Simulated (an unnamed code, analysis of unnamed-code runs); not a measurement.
# LiTaF6 (R-3): the host for defect calculations, part 3 of 3

Aim: the runs on the perfect crystal LiTaF6 (R-3) that a defect calculation needs first.

unnamed code; plane-wave PAW DFT, PBEsol; single point of the host's primitive cell on a dense mesh (the session's first sound run).

So far: The starting structure; Primitive cell on a dense mesh; Self-consistent run; Defect free supercell relaxed from its symmetric sites.

### 5. Defect free supercell relaxed from displaced atoms

This step: plane-wave PAW DFT, PBEsol; relaxation of the defect-free supercell from random displacements, a test of the host's stability (unnamed code).

pristine.rattled/input.yaml reads:

```yaml
crystal:
  lattice:
    - [5.5633765402, 3.2120169766, 9.0933994807]
    - [-5.5633765402, 3.2120169766, 9.0933994807]
    - [0.0, -6.4240338527, 9.0933995162]
  atoms:
    - { symbol: Li, position: [0.25, 0.25, 0.25] }
    - { symbol: Ta, position: [0.0, 0.0, 0.0] }
    - { symbol: F, position: [0.3758207622, 0.1211114552, 0.3819911769] }
    - { symbol: F, position: [0.1211114552, 0.3819911769, 0.3758207622] }
    - { symbol: F, position: [0.3819911769, 0.3758207622, 0.1211114552] }
    - { symbol: F, position: [0.1241792378, 0.3788885448, 0.1180088231] }
    - { symbol: F, position: [0.3788885448, 0.1180088231, 0.1241792378] }
    - { symbol: F, position: [0.1180088231, 0.1241792378, 0.3788885448] }
    - { symbol: Li, position: [0.25, 0.25, 0.75] }
    - { symbol: Ta, position: [0.0, 0.0, 0.5] }
    - { symbol: F, position: [0.3758207622, 0.1211114552, 0.8819911769] }
    - { symbol: F, position: [0.1211114552, 0.3819911769, 0.8758207622] }
    - { symbol: F, position: [0.3819911769, 0.3758207622, 0.6211114552] }
    - { symbol: F, position: [0.1241792378, 0.3788885448, 0.6180088231] }
    - { symbol: F, position: [0.3788885448, 0.1180088231, 0.6241792378] }
    - { symbol: F, position: [0.1180088231, 0.1241792378, 0.8788885448] }
    - { symbol: Li, position: [0.25, 0.75, 0.25] }
    - { symbol: Ta, position: [0.0, 0.5, 0.0] }
    - { symbol: F, position: [0.3758207622, 0.6211114552, 0.3819911769] }
    - { symbol: F, position: [0.1211114552, 0.8819911769, 0.3758207622] }
    - { symbol: F, position: [0.3819911769, 0.8758207622, 0.1211114552] }
    - { symbol: F, position: [0.1241792378, 0.8788885448, 0.1180088231] }
    - { symbol: F, position: [0.3788885448, 0.6180088231, 0.1241792378] }
    - { symbol: F, position: [0.1180088231, 0.6241792378, 0.3788885448] }
    - { symbol: Li, position: [0.25, 0.75, 0.75] }
    - { symbol: Ta, position: [0.0, 0.5, 0.5] }
    - { symbol: F, position: [0.3758207622, 0.6211114552, 0.8819911769] }
    - { symbol: F, position: [0.1211114552, 0.8819911769, 0.8758207622] }
    - { symbol: F, position: [0.3819911769, 0.8758207622, 0.6211114552] }
    - { symbol: F, position: [0.1241792378, 0.8788885448, 0.6180088231] }
    - { symbol: F, position: [0.3788885448, 0.6180088231, 0.6241792378] }
    - { symbol: F, position: [0.1180088231, 0.6241792378, 0.8788885448] }
    - { symbol: Li, position: [0.75, 0.25, 0.25] }
    - { symbol: Ta, position: [0.5, 0.0, 0.0] }
    - { symbol: F, position: [0.8758207622, 0.1211114552, 0.3819911769] }
    - { symbol: F, position: [0.6211114552, 0.3819911769, 0.3758207622] }
    - { symbol: F, position: [0.8819911769, 0.3758207622, 0.1211114552] }
    - { symbol: F, position: [0.6241792378, 0.3788885448, 0.1180088231] }
    - { symbol: F, position: [0.8788885448, 0.1180088231, 0.1241792378] }
    - { symbol: F, position: [0.6180088231, 0.1241792378, 0.3788885448] }
    - { symbol: Li, position: [0.75, 0.25, 0.75] }
    - { symbol: Ta, position: [0.5, 0.0, 0.5] }
    - { symbol: F, position: [0.8758207622, 0.1211114552, 0.8819911769] }
    - { symbol: F, position: [0.6211114552, 0.3819911769, 0.8758207622] }
    - { symbol: F, position: [0.8819911769, 0.3758207622, 0.6211114552] }
    - { symbol: F, position: [0.6241792378, 0.3788885448, 0.6180088231] }
    - { symbol: F, position: [0.8788885448, 0.1180088231, 0.6241792378] }
    - { symbol: F, position: [0.6180088231, 0.1241792378, 0.8788885448] }
    - { symbol: Li, position: [0.75, 0.75, 0.25] }
    - { symbol: Ta, position: [0.5, 0.5, 0.0] }
    - { symbol: F, position: [0.8758207622, 0.6211114552, 0.3819911769] }
    - { symbol: F, position: [0.6211114552, 0.8819911769, 0.3758207622] }
    - { symbol: F, position: [0.8819911769, 0.8758207622, 0.1211114552] }
    - { symbol: F, position: [0.6241792378, 0.8788885448, 0.1180088231] }
    - { symbol: F, position: [0.8788885448, 0.6180088231, 0.1241792378] }
    - { symbol: F, position: [0.6180088231, 0.6241792378, 0.3788885448] }
    - { symbol: Li, position: [0.75, 0.75, 0.75] }
    - { symbol: Ta, position: [0.5, 0.5, 0.5] }
    - { symbol: F, position: [0.8758207622, 0.6211114552, 0.8819911769] }
    - { symbol: F, position: [0.6211114552, 0.8819911769, 0.8758207622] }
    - { symbol: F, position: [0.8819911769, 0.8758207622, 0.6211114552] }
    - { symbol: F, position: [0.6241792378, 0.8788885448, 0.6180088231] }
    - { symbol: F, position: [0.8788885448, 0.6180088231, 0.6241792378] }
    - { symbol: F, position: [0.6180088231, 0.6241792378, 0.8788885448] }
basis:
  ecutwfc: 420
  xc_grid: 2
hamiltonian:
  xc: pbesol
kpoints:
  mp_grid: { grid: [1, 1, 1] }
scf:
  occupations: { method: fermi_dirac, width: 0.01 }
  max_iter: 80
output:
  forces: true
relax:
  f_tol: 0.01
  max_steps: 120
  random_displacement: { amplitude: 0.08, seed: 9401 }
checkpoint:
  write: "../pristine.rattled.run"
  compress: false
  write_wavefunctions: false
  write_every: 100000
```

Run with:

```bash
> dft run input.yaml --threads 4 --pin off --max-ram 7536MiB --backend cpu --events-out ev --progress --plain --runs-dir out
```

Numbers of over 12 decimals in the logs are rounded to 6 here.

The program printed:

```text
[...]
Crystal: 64 atoms, lattice volume = 974.976 Å³
Basis set: ecut = 420 eV, 19063 PW (Γ), exchange–correlation on 150×150×150 points (8 copies of the dense FFT grid, shifted against one another)
Bands: 296, of which v1, the nominal top of the filled ones, is band 232 counted from 1 (231 counted from 0)
Symmetry: 1 space group operations
k-points: 1
[...]
SCF iter   1: F=—  HF=-118568.274559 eV  |F-HF|=—  |Δ(HF+E_count)|=         —  Δρ=1.26e-2  dr2=1.09e0  ethr=1.77e-3  ⟨swp⟩=5.0  Hψ=987  notcnv=0  defer=41
[...]
SCF iter   9: F=-118567.996126 eV  HF=-118567.996126 eV  |F-HF|=1.04e-8  |Δ(HF+E_count)|=   5.74e-7  Δρ=3.26e-6  dr2=1.14e-7  ethr=5.39e-10  ⟨swp⟩=3.0  Hψ=723  notcnv=0
SCF 1 converged in 9 iterations: F = -118567.996126 eV  dr2 = 1.14e-7
[...]
relax step   1: F+E_penalty+E_count = -118567.99612635 eV  Δ(F+E_penalty+E_count) = +0.000e0 eV  max|allowed force component| = 5.834e0 eV/Å  Δτ_max = 0.0000 Å  (9 SCF iters, dr2 threshold 2.50e-6 eV, accepted)
[... the SCF cycles and remarks between the steps are left out from here to the last step ...]
relax step   2: F+E_penalty+E_count = -118570.59035671 eV  Δ(F+E_penalty+E_count) = -2.594e0 eV  max|allowed force component| = 1.747e0 eV/Å  Δτ_max = 0.0952 Å  (7 SCF iters, dr2 threshold 1.00e-4 eV, accepted)
relax step   3: F+E_penalty+E_count = -118570.95048907 eV  Δ(F+E_penalty+E_count) = -3.601e-1 eV  max|allowed force component| = 2.692e-2 eV/Å  Δτ_max = 0.1046 Å  (6 SCF iters, dr2 threshold 1.00e-4 eV, accepted)
relax step   4: F+E_penalty+E_count = -118570.95052681 eV  Δ(F+E_penalty+E_count) = -3.774e-5 eV  max|allowed force component| = 2.653e-2 eV/Å  Δτ_max = 0.0000 Å  (5 SCF iters, accepted)
SCF iter   1: F=—  HF=-118570.950211 eV  |F-HF|=—  |Δ(HF+E_count)|=         —  Δρ=8.16e-4  dr2=3.87e-3  ethr=1.06e-5  ⟨swp⟩=4.0  Hψ=815  notcnv=0  defer=39
[...]
SCF iter   7: F=-118570.952017 eV  HF=-118570.952017 eV  |F-HF|=1.98e-9  |Δ(HF+E_count)|=   7.04e-8  Δρ=1.43e-6  dr2=1.68e-8  ethr=2.16e-11  ⟨swp⟩=2.0  Hψ=970  notcnv=0
SCF 5 converged in 7 iterations: F = -118570.952017 eV  dr2 = 1.68e-8
relax step   5: F+E_penalty+E_count = -118570.95201748 eV  Δ(F+E_penalty+E_count) = -1.491e-3 eV  max|allowed force component| = 1.549e-3 eV/Å  Δτ_max = 0.0185 Å  (7 SCF iters, accepted)
SCF converged after 7 iterations
Free energy (F): -118570.952017 eV
[...]
Internal energy: -118570.952017 eV  (E = F + TS)
E sigma→0 (E₀):  -118570.952017 eV
Fermi energy:    2.220931 eV
[...]
--- Forces (eV/Å), atoms counted from 1 ---
  atom   1  Li    -0.00130376     0.00127476    -0.00079001
  atom   2  Ta     0.00017365    -0.00020184    -0.00000794
  atom   3  F      0.00002102     0.00060298    -0.00021883
  atom   4  F      0.00074797    -0.00025908    -0.00019301
  atom   5  F     -0.00058253     0.00035869    -0.00020326
  atom   6  F     -0.00002424     0.00017895     0.00061881
  atom   7  F     -0.00106553    -0.00010677    -0.00023104
  atom   8  F      0.00018989    -0.00022804     0.00005273
  atom   9  Li    -0.00007477    -0.00134910    -0.00019891
  atom  10  Ta     0.00022727    -0.00024190    -0.00009043
  atom  11  F     -0.00037774    -0.00023988    -0.00049231
  atom  12  F      0.00017619    -0.00024237    -0.00012618
  atom  13  F      0.00023316    -0.00007040     0.00034600
  atom  14  F      0.00019930    -0.00093299    -0.00022792
  atom  15  F     -0.00018083    -0.00005102     0.00029758
  atom  16  F      0.00000561    -0.00023863     0.00006939
  atom  17  Li     0.00048083     0.00020793    -0.00009213
  atom  18  Ta     0.00006838     0.00004263    -0.00004119
  atom  19  F     -0.00014098     0.00019335    -0.00022598
  atom  20  F      0.00036008    -0.00017571    -0.00051712
  atom  21  F      0.00018908    -0.00028108    -0.00004795
  atom  22  F      0.00049327    -0.00037359    -0.00011451
  atom  23  F     -0.00048463    -0.00001347     0.00043434
  atom  24  F      0.00055971    -0.00009554     0.00050256
  atom  25  Li     0.00043396     0.00071685    -0.00055546
  atom  26  Ta     0.00034061    -0.00039547    -0.00001829
  atom  27  F     -0.00071014     0.00041919     0.00006002
  atom  28  F     -0.00004366    -0.00017773    -0.00070620
  atom  29  F      0.00029384    -0.00018047     0.00033413
  atom  30  F      0.00070496    -0.00020887     0.00005689
  atom  31  F      0.00036293     0.00039397     0.00037484
  atom  32  F      0.00001356     0.00065479    -0.00020014
  atom  33  Li     0.00033316     0.00154878    -0.00070808
  atom  34  Ta    -0.00037587    -0.00011841    -0.00000104
  atom  35  F     -0.00002929    -0.00015386     0.00020443
  atom  36  F      0.00067528     0.00049420    -0.00036630
  atom  37  F     -0.00000242    -0.00036400    -0.00001398
  atom  38  F     -0.00020635    -0.00020784     0.00025704
  atom  39  F     -0.00006526    -0.00030177     0.00019225
  atom  40  F     -0.00021633     0.00018462     0.00047318
[...]
atom  53  F     -0.00021777    -0.00103459    -0.00032846
  atom  54  F     -0.00050301    -0.00011059     0.00048558
  atom  55  F     -0.00034924     0.00007046     0.00006580
  atom  56  F      0.00015837     0.00061773     0.00005209
  atom  57  Li    -0.00087810     0.00093305    -0.00023165
  atom  58  Ta     0.00008319    -0.00054723     0.00024243
  atom  59  F     -0.00011589     0.00006041    -0.00003977
  atom  60  F     -0.00023521     0.00049342     0.00010290
  atom  61  F      0.00013365    -0.00052633    -0.00046144
  atom  62  F      0.00007015     0.00061185     0.00031168
  atom  63  F     -0.00010397    -0.00026881    -0.00031061
  atom  64  F     -0.00023517     0.00049453     0.00049400
  max |Σ_I F_I| component: 1.72e-5 eV/Å
--- Relaxed structure (5 steps of the walk, 5 accepted, 0 SCFs on fresh bases) ---
  F+E_penalty+E_count = -118570.95201748 eV   max|allowed force component| = 1.549e-3 eV/Å
  atoms:
    - { symbol: Li, position: [0.251294, 0.249503, 0.249672] }
    - { symbol: Ta, position: [0.001268, -0.000234, -0.000540] }
    - { symbol: F, position: [0.375031, 0.121995, 0.383677] }
    - { symbol: F, position: [0.120748, 0.383666, 0.373518] }
    - { symbol: F, position: [0.383750, 0.374840, 0.120983] }
    - { symbol: F, position: [0.127365, 0.377111, 0.115584] }
    - { symbol: F, position: [0.381846, 0.115650, 0.125495] }
    - { symbol: F, position: [0.118734, 0.124339, 0.378217] }
    - { symbol: Li, position: [0.251283, 0.249732, 0.749426] }
    - { symbol: Ta, position: [0.001160, -0.000243, 0.499534] }
    - { symbol: F, position: [0.375652, 0.122425, 0.883113] }
    - { symbol: F, position: [0.122237, 0.384933, 0.872224] }
    - { symbol: F, position: [0.384667, 0.374023, 0.619074] }
    - { symbol: F, position: [0.127022, 0.377069, 0.615713] }
    - { symbol: F, position: [0.380245, 0.114332, 0.626897] }
    - { symbol: F, position: [0.117666, 0.125481, 0.879905] }
    - { symbol: Li, position: [0.251163, 0.749753, 0.249505] }
    - { symbol: Ta, position: [0.001245, 0.499576, -0.000380] }
    - { symbol: F, position: [0.378386, 0.619457, 0.380116] }
    - { symbol: F, position: [0.123887, 0.880507, 0.376627] }
    - { symbol: F, position: [0.383356, 0.875367, 0.120386] }
    - { symbol: F, position: [0.123988, 0.880108, 0.118908] }
    - { symbol: F, position: [0.378539, 0.618792, 0.122513] }
    - { symbol: F, position: [0.118949, 0.624184, 0.378512] }
    - { symbol: Li, position: [0.251108, 0.749662, 0.749697] }
    - { symbol: Ta, position: [0.001177, 0.499809, 0.499460] }
    - { symbol: F, position: [0.378154, 0.618884, 0.880546] }
    - { symbol: F, position: [0.125432, 0.881885, 0.875214] }
    - { symbol: F, position: [0.385079, 0.873588, 0.619351] }
    - { symbol: F, position: [0.124117, 0.880396, 0.618735] }
    - { symbol: F, position: [0.376901, 0.617537, 0.623915] }
    - { symbol: F, position: [0.117272, 0.625641, 0.879949] }
    - { symbol: Li, position: [0.751118, 0.249636, 0.249701] }
    - { symbol: Ta, position: [0.501337, -0.000464, -0.000474] }
    - { symbol: F, position: [0.878117, 0.119117, 0.380406] }
    - { symbol: F, position: [0.625164, 0.381888, 0.375325] }
    - { symbol: F, position: [0.885098, 0.373639, 0.119342] }
    - { symbol: F, position: [0.624295, 0.380131, 0.118730] }
    - { symbol: F, position: [0.877142, 0.117560, 0.123772] }
    - { symbol: F, position: [0.617334, 0.125517, 0.379847] }
    - { symbol: Li, position: [0.751203, 0.249681, 0.749518] }
    - { symbol: Ta, position: [0.501191, -0.000435, 0.499614] }
    - { symbol: F, position: [0.878638, 0.119442, 0.879927] }
    - { symbol: F, position: [0.623887, 0.380240, 0.876734] }
    - { symbol: F, position: [0.883293, 0.375549, 0.620382] }
    - { symbol: F, position: [0.623695, 0.380015, 0.619140] }
    - { symbol: F, position: [0.878458, 0.119165, 0.622295] }
    - { symbol: F, position: [0.619354, 0.123667, 0.878650] }
    - { symbol: Li, position: [0.751220, 0.749645, 0.249503] }
    - { symbol: Ta, position: [0.501227, 0.499510, -0.000366] }
    - { symbol: F, position: [0.875356, 0.622586, 0.383176] }
    - { symbol: F, position: [0.622115, 0.884928, 0.372212] }
    - { symbol: F, position: [0.884875, 0.874057, 0.118952] }
    - { symbol: F, position: [0.627089, 0.876655, 0.115888] }
    - { symbol: F, position: [0.880275, 0.614244, 0.126999] }
    - { symbol: F, position: [0.617520, 0.625373, 0.380114] }
    - { symbol: Li, position: [0.751263, 0.749508, 0.749655] }
    - { symbol: Ta, position: [0.501065, 0.499734, 0.499602] }
    - { symbol: F, position: [0.875186, 0.621989, 0.883576] }
    - { symbol: F, position: [0.620848, 0.883300, 0.873664] }
    - { symbol: F, position: [0.883618, 0.875161, 0.620852] }
    - { symbol: F, position: [0.627229, 0.877134, 0.615661] }
    - { symbol: F, position: [0.881650, 0.615925, 0.625441] }
    - { symbol: F, position: [0.618793, 0.624088, 0.878303] }
```

The job ended after 32 s (4 threads of Arm Neoverse V1, shared host; peak memory 1.2 GiB; 2 min of CPU time).

The steps of the relaxation:

| step | energy less that of the first step (eV) | largest force component (eV/Å) |
| --- | --- | --- |
| 1 | 0.0000 | 5.8335 |
| 2 | -2.5942 | 1.7468 |
| 3 | -2.9544 | 0.0269 |
| 4 | -2.9544 | 0.0265 |
| 5 | -2.9559 | 0.0015 |

The atoms that moved most (Å, from the sites as typed, ahead of the random displacement, the mean shift of all atoms taken out):

| atom | dx | dy | dz | length |
| --- | --- | --- | --- | --- |
| F55 | 0.020 | -0.031 | 0.000 | 0.037 |
| F15 | 0.019 | -0.031 | 0.000 | 0.036 |
| F52 | -0.019 | 0.030 | -0.001 | 0.036 |
| F12 | -0.019 | 0.031 | 0.000 | 0.036 |
| F31 | -0.017 | -0.012 | -0.029 | 0.035 |
| F28 | 0.016 | 0.012 | 0.029 | 0.035 |
| F39 | -0.016 | -0.010 | -0.028 | 0.033 |
| F36 | 0.014 | 0.010 | 0.028 | 0.033 |

The relaxation ends 46 meV an atom lower than the displaced start, with a largest force component of 0.0015 eV/Å.

### 6. Outcome

- supercell relaxed in its symmetry less the displaced and relaxed one: 0.000 eV
- energy an atom at the zone centre alone less that on the dense mesh: 0.002 eV

In words: Step 5: The energy fell by 2.956 eV from the randomly displaced start; against the sites as typed, F55 ends farthest off, by 0.04 Å, once the mean shift is taken out. The displaced cell ends within 0.01 eV of the symmetric one relaxed in its symmetry, so no lower structure shows in this supercell. All at zero temperature.

[Logs are printed without paths, hosts, clocks, repeated set-up lines and the standing remarks that a program may print on its own settings, such as how far it seeks lower states.]

[Hosts, paths, dates, database ids (printed as entryN), source tags and the programs' standing remarks are cut or masked in the printed files.]

[Runs of the host that timed out are not shown.]

[For some hosts the program warned that the k-mesh of the response run may be too coarse for force constants and the static dielectric constant; such warnings are not always shown.]
